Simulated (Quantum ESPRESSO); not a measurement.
# How cutoff, mesh and threshold together moves the magnetism of Mn2Sb, part 2 of 2

Two starts of Mn2Sb are run at each rung of cutoff, mesh and threshold together.

Quantum ESPRESSO 7.5; PBEsol; plane waves with GBRV 1.5 PBEsol potentials, no spin-orbit coupling (settings of the first rung).

So far, largest spin moment in the atom's sphere (μB): step 2 (rung 1, start ferro ++++) 3.68; step 4 (rung 2, start ferro ++++) 3.64; step 5 (rung 2, start antiferro ++--) 3.73; step 6 (rung 3, start ferro ++++) 3.61.

**7. Rung 3, start antiferro ++--**

File pw.in:

```
&CONTROL
  calculation = 'scf'
  prefix = 'pwscf'
  outdir = './tmp'
  pseudo_dir = './pseudo'
  disk_io = 'nowf'
/
&SYSTEM
  ibrav = 0
  celldm(1) = 8
  nat = 6
  ntyp = 3
  ecutwfc = 40
  ecutrho = 280
  nbnd = 57
  occupations = 'smearing'
  smearing = 'fd'
  degauss = 0.00734986
  nspin = 2
  starting_magnetization(1) = 0.2333
  starting_magnetization(2) = -0.2333
  starting_magnetization(3) = 0
/
&ELECTRONS
  conv_thr = 1.2d-08
  electron_maxstep = 150
  mixing_beta = 0.3
/
ATOMIC_SPECIES
Mn1    54.9380 mn_pbesol_v1.5.uspp.F.UPF
Mn2    54.9380 mn_pbesol_v1.5.uspp.F.UPF
Sb    121.7600 sb_pbesol_v1.4.uspp.F.UPF
CELL_PARAMETERS alat
   0.9632878920280    0.0000000000000    0.0000000000000
   0.0000000000000    0.9632878920280    0.0000000000000
   0.0000000000000    0.0000000000000    1.5488667748964
ATOMIC_POSITIONS crystal
Mn1     0.0000000000    0.0000000000    0.0000000000
Mn1     0.5000000000    0.5000000000    0.0000000000
Mn2     0.5000000000    0.0000000000    0.2897000000
Mn2     0.0000000000    0.5000000000    0.7103000000
Sb      0.5000000000    0.0000000000    0.7207000000
Sb      0.0000000000    0.5000000000    0.2793000000
K_POINTS automatic
8 8 4 0 0 0
```

Launch:

```sh
$ OMP_NUM_THREADS=1 mpirun -n 4 pw.x -nk 4 -in pw.in > pw.out
```

What it wrote:

```text
     [... lines left out ...]
Program PWSCF v.7.5 starts
     [... lines left out ...]
     number of atoms/cell      =            6
     [... lines left out ...]
     number of electrons       =        90.00
     number of Kohn-Sham states=           57
     kinetic-energy cutoff     =      40.0000  Ry
     charge density cutoff     =     280.0000  Ry
     scf convergence threshold =      1.2E-08
     [... lines left out ...]
     16 Sym. Ops., with inversion, found ( 8 have fractional translation)
     [... lines left out ...]
     number of k points=    45  Fermi-Dirac smearing, width (Ry)=  0.0073
     [... lines left out ...]
     iteration # 19     ecut=    40.00 Ry     beta= 0.30
     [... lines left out ...]
     Magnetic moment per site  (integrated on atomic sphere of radius R)
     atom   1 (R=0.267)  charge= 13.7386  magn=  2.7639
     atom   2 (R=0.267)  charge= 13.7386  magn=  2.7639
     atom   3 (R=0.272)  charge= 13.6369  magn= -3.7501
     atom   4 (R=0.272)  charge= 13.6369  magn= -3.7501
     atom   5 (R=0.267)  charge= 12.3888  magn= -0.0175
     atom   6 (R=0.267)  charge= 12.3888  magn= -0.0175
     [... lines left out ...]
     the Fermi energy is    13.6526 ev
!    total energy              =   -1213.45471874 Ry
     estimated scf accuracy    <          7.7E-10 Ry
     smearing contrib. (-TS)   =      -0.01126550 Ry
     [... lines left out ...]
     total magnetization       =    -2.20 Bohr mag/cell
     absolute magnetization    =    13.81 Bohr mag/cell
     convergence has been achieved in  19 iterations
```

The job ended after 2.5 min (4 MPI ranks of Arm Neoverse V1, shared host; peak memory 0.8 GiB).

Read from the output:

- magnetization: -2.198 μB
- final state: ferrimagnetic
- largest moment: 3.750 μB

**8. Rung 4, start ferro ++++**

File pw.in:

```
&CONTROL
  calculation = 'scf'
  prefix = 'pwscf'
  outdir = './tmp'
  pseudo_dir = './pseudo'
  disk_io = 'nowf'
/
&SYSTEM
  ibrav = 0
  celldm(1) = 8
  nat = 6
  ntyp = 2
  ecutwfc = 52
  ecutrho = 364
  nbnd = 64
  occupations = 'smearing'
  smearing = 'fd'
  degauss = 0.00734986
  nspin = 2
  starting_magnetization(1) = 0.2333
  starting_magnetization(2) = 0
/
&ELECTRONS
  conv_thr = 6d-10
  electron_maxstep = 150
  mixing_beta = 0.3
/
ATOMIC_SPECIES
Mn     54.9380 mn_pbesol_v1.5.uspp.F.UPF
Sb    121.7600 sb_pbesol_v1.4.uspp.F.UPF
CELL_PARAMETERS alat
   0.9632878920280    0.0000000000000    0.0000000000000
   0.0000000000000    0.9632878920280    0.0000000000000
   0.0000000000000    0.0000000000000    1.5488667748964
ATOMIC_POSITIONS crystal
Mn      0.0000000000    0.0000000000    0.0000000000
Mn      0.5000000000    0.5000000000    0.0000000000
Mn      0.5000000000    0.0000000000    0.2897000000
Mn      0.0000000000    0.5000000000    0.7103000000
Sb      0.5000000000    0.0000000000    0.7207000000
Sb      0.0000000000    0.5000000000    0.2793000000
K_POINTS automatic
10 10 6 0 0 0
```

What it wrote:

```text
     [... lines left out ...]
Program PWSCF v.7.5 starts
     [... lines left out ...]
     number of atoms/cell      =            6
     [... lines left out ...]
     number of electrons       =        90.00
     number of Kohn-Sham states=           64
     kinetic-energy cutoff     =      52.0000  Ry
     charge density cutoff     =     364.0000  Ry
     scf convergence threshold =      6.0E-10
     [... lines left out ...]
     16 Sym. Ops., with inversion, found ( 8 have fractional translation)
     [... lines left out ...]
     number of k points=    84  Fermi-Dirac smearing, width (Ry)=  0.0073
     [... lines left out ...]
     iteration # 20     ecut=    52.00 Ry     beta= 0.30
     [... lines left out ...]
     Magnetic moment per site  (integrated on atomic sphere of radius R)
     atom   1 (R=0.267)  charge= 13.7420  magn=  2.7873
     atom   2 (R=0.267)  charge= 13.7420  magn=  2.7873
     atom   3 (R=0.267)  charge= 13.5844  magn=  3.6090
     atom   4 (R=0.267)  charge= 13.5844  magn=  3.6090
     atom   5 (R=0.267)  charge= 12.3679  magn= -0.0906
     atom   6 (R=0.267)  charge= 12.3679  magn= -0.0906
     [... lines left out ...]
     the Fermi energy is    13.6096 ev
!    total energy              =   -1213.42954819 Ry
     estimated scf accuracy    <          3.4E-10 Ry
     smearing contrib. (-TS)   =      -0.01456645 Ry
     [... lines left out ...]
     total magnetization       =    12.93 Bohr mag/cell
     absolute magnetization    =    13.60 Bohr mag/cell
     convergence has been achieved in  20 iterations
```

Wall time 7.6 min (4 MPI ranks); peak memory 1.5 GiB.

Numbers from this step:

```yaml
magnetization: 12.93 μB
final_state: ferromagnetic
largest_moment: 3.609 μB
```

**9. Rung 4, start antiferro ++--**

File pw.in:

```
&CONTROL
  calculation = 'scf'
  prefix = 'pwscf'
  outdir = './tmp'
  pseudo_dir = './pseudo'
  disk_io = 'nowf'
/
&SYSTEM
  ibrav = 0
  celldm(1) = 8
  nat = 6
  ntyp = 3
  ecutwfc = 52
  ecutrho = 364
  nbnd = 57
  occupations = 'smearing'
  smearing = 'fd'
  degauss = 0.00734986
  nspin = 2
  starting_magnetization(1) = 0.2333
  starting_magnetization(2) = -0.2333
  starting_magnetization(3) = 0
/
&ELECTRONS
  conv_thr = 6d-10
  electron_maxstep = 150
  mixing_beta = 0.3
/
ATOMIC_SPECIES
Mn1    54.9380 mn_pbesol_v1.5.uspp.F.UPF
Mn2    54.9380 mn_pbesol_v1.5.uspp.F.UPF
Sb    121.7600 sb_pbesol_v1.4.uspp.F.UPF
CELL_PARAMETERS alat
   0.9632878920280    0.0000000000000    0.0000000000000
   0.0000000000000    0.9632878920280    0.0000000000000
   0.0000000000000    0.0000000000000    1.5488667748964
ATOMIC_POSITIONS crystal
Mn1     0.0000000000    0.0000000000    0.0000000000
Mn1     0.5000000000    0.5000000000    0.0000000000
Mn2     0.5000000000    0.0000000000    0.2897000000
Mn2     0.0000000000    0.5000000000    0.7103000000
Sb      0.5000000000    0.0000000000    0.7207000000
Sb      0.0000000000    0.5000000000    0.2793000000
K_POINTS automatic
10 10 6 0 0 0
```

What it wrote:

```text
     [... lines left out ...]
Program PWSCF v.7.5 starts
     [... lines left out ...]
     number of atoms/cell      =            6
     [... lines left out ...]
     number of electrons       =        90.00
     number of Kohn-Sham states=           57
     kinetic-energy cutoff     =      52.0000  Ry
     charge density cutoff     =     364.0000  Ry
     scf convergence threshold =      6.0E-10
     [... lines left out ...]
     16 Sym. Ops., with inversion, found ( 8 have fractional translation)
     [... lines left out ...]
     number of k points=    84  Fermi-Dirac smearing, width (Ry)=  0.0073
     [... lines left out ...]
     iteration # 19     ecut=    52.00 Ry     beta= 0.30
     [... lines left out ...]
     Magnetic moment per site  (integrated on atomic sphere of radius R)
     atom   1 (R=0.267)  charge= 13.7384  magn=  2.7659
     atom   2 (R=0.267)  charge= 13.7384  magn=  2.7659
     atom   3 (R=0.272)  charge= 13.6375  magn= -3.7506
     atom   4 (R=0.272)  charge= 13.6375  magn= -3.7506
     atom   5 (R=0.267)  charge= 12.3882  magn= -0.0173
     atom   6 (R=0.267)  charge= 12.3882  magn= -0.0173
     [... lines left out ...]
     the Fermi energy is    13.6515 ev
!    total energy              =   -1213.45871094 Ry
     estimated scf accuracy    <          4.0E-10 Ry
     smearing contrib. (-TS)   =      -0.01094968 Ry
     [... lines left out ...]
     total magnetization       =    -2.19 Bohr mag/cell
     absolute magnetization    =    13.82 Bohr mag/cell
     convergence has been achieved in  19 iterations
```

The job ended after 6.9 min (4 MPI ranks; peak memory 1.4 GiB; 27 min of CPU time).

Numbers from this step:

- magnetization: -2.194 μB
- final state: ferrimagnetic
- largest moment: 3.751 μB

**10. Side by side**

Ferrimagnetic means that a moment over 0.15 μB on a transition or rare-earth metal, induced ones included, opposes the net moment. Ladder, by row:

```
rung  cutoff (eV)     mesh  state from the first start  state from the second start  second less first (meV a seeded atom)  moment, first (μB)  moment, second (μB)  CPU time (s)
   1          299    4x4x2               ferromagnetic                ferrimagnetic                                  -62.6                3.68                3.798         128.2
   2          408    4x4x4               ferromagnetic                ferrimagnetic                                 -109.9               3.637                3.735           326
   3          544    8x8x4               ferromagnetic                ferrimagnetic                                 -98.67               3.606                 3.75          1162
   4          707  10x10x6               ferromagnetic                ferrimagnetic                                 -99.19               3.609                3.751          3482
```

**11. Summary of results**

- range of the largest moment, first start: 3.61 to 3.68 μB; second start 3.73 to 3.80 μB
- range of CPU time: 2.1 min to 58 min
- range of the energy difference: -110 to -62.6 meV a seeded atom
- first rung that agrees with the last (margins below): 3

**Reading.** From rung 3 on the states are those of the last rung, the moments stay within 0.05 μB of it and the difference within 5.0 meV; rung 3 took 33 % of its CPU time. Energies are free energies at an electronic temperature of 1160 K, which lowers moments and differences where the moments are itinerant.

[Logs and program files are shortened in this print: banners, set-up blocks, solver, clock and traceback lines can be left out without a mark of their own.]

[Logs are printed without paths, hosts, clocks, repeated set-up lines and the standing remarks that a program may print on its own settings, such as how far it seeks lower states.]

[Hosts, paths, dates, database ids (printed as entryN), source tags and the programs' standing remarks are cut or masked in the printed files.]

[Where a cell is said to come from a database of computed structures, the database is the Materials Project.]
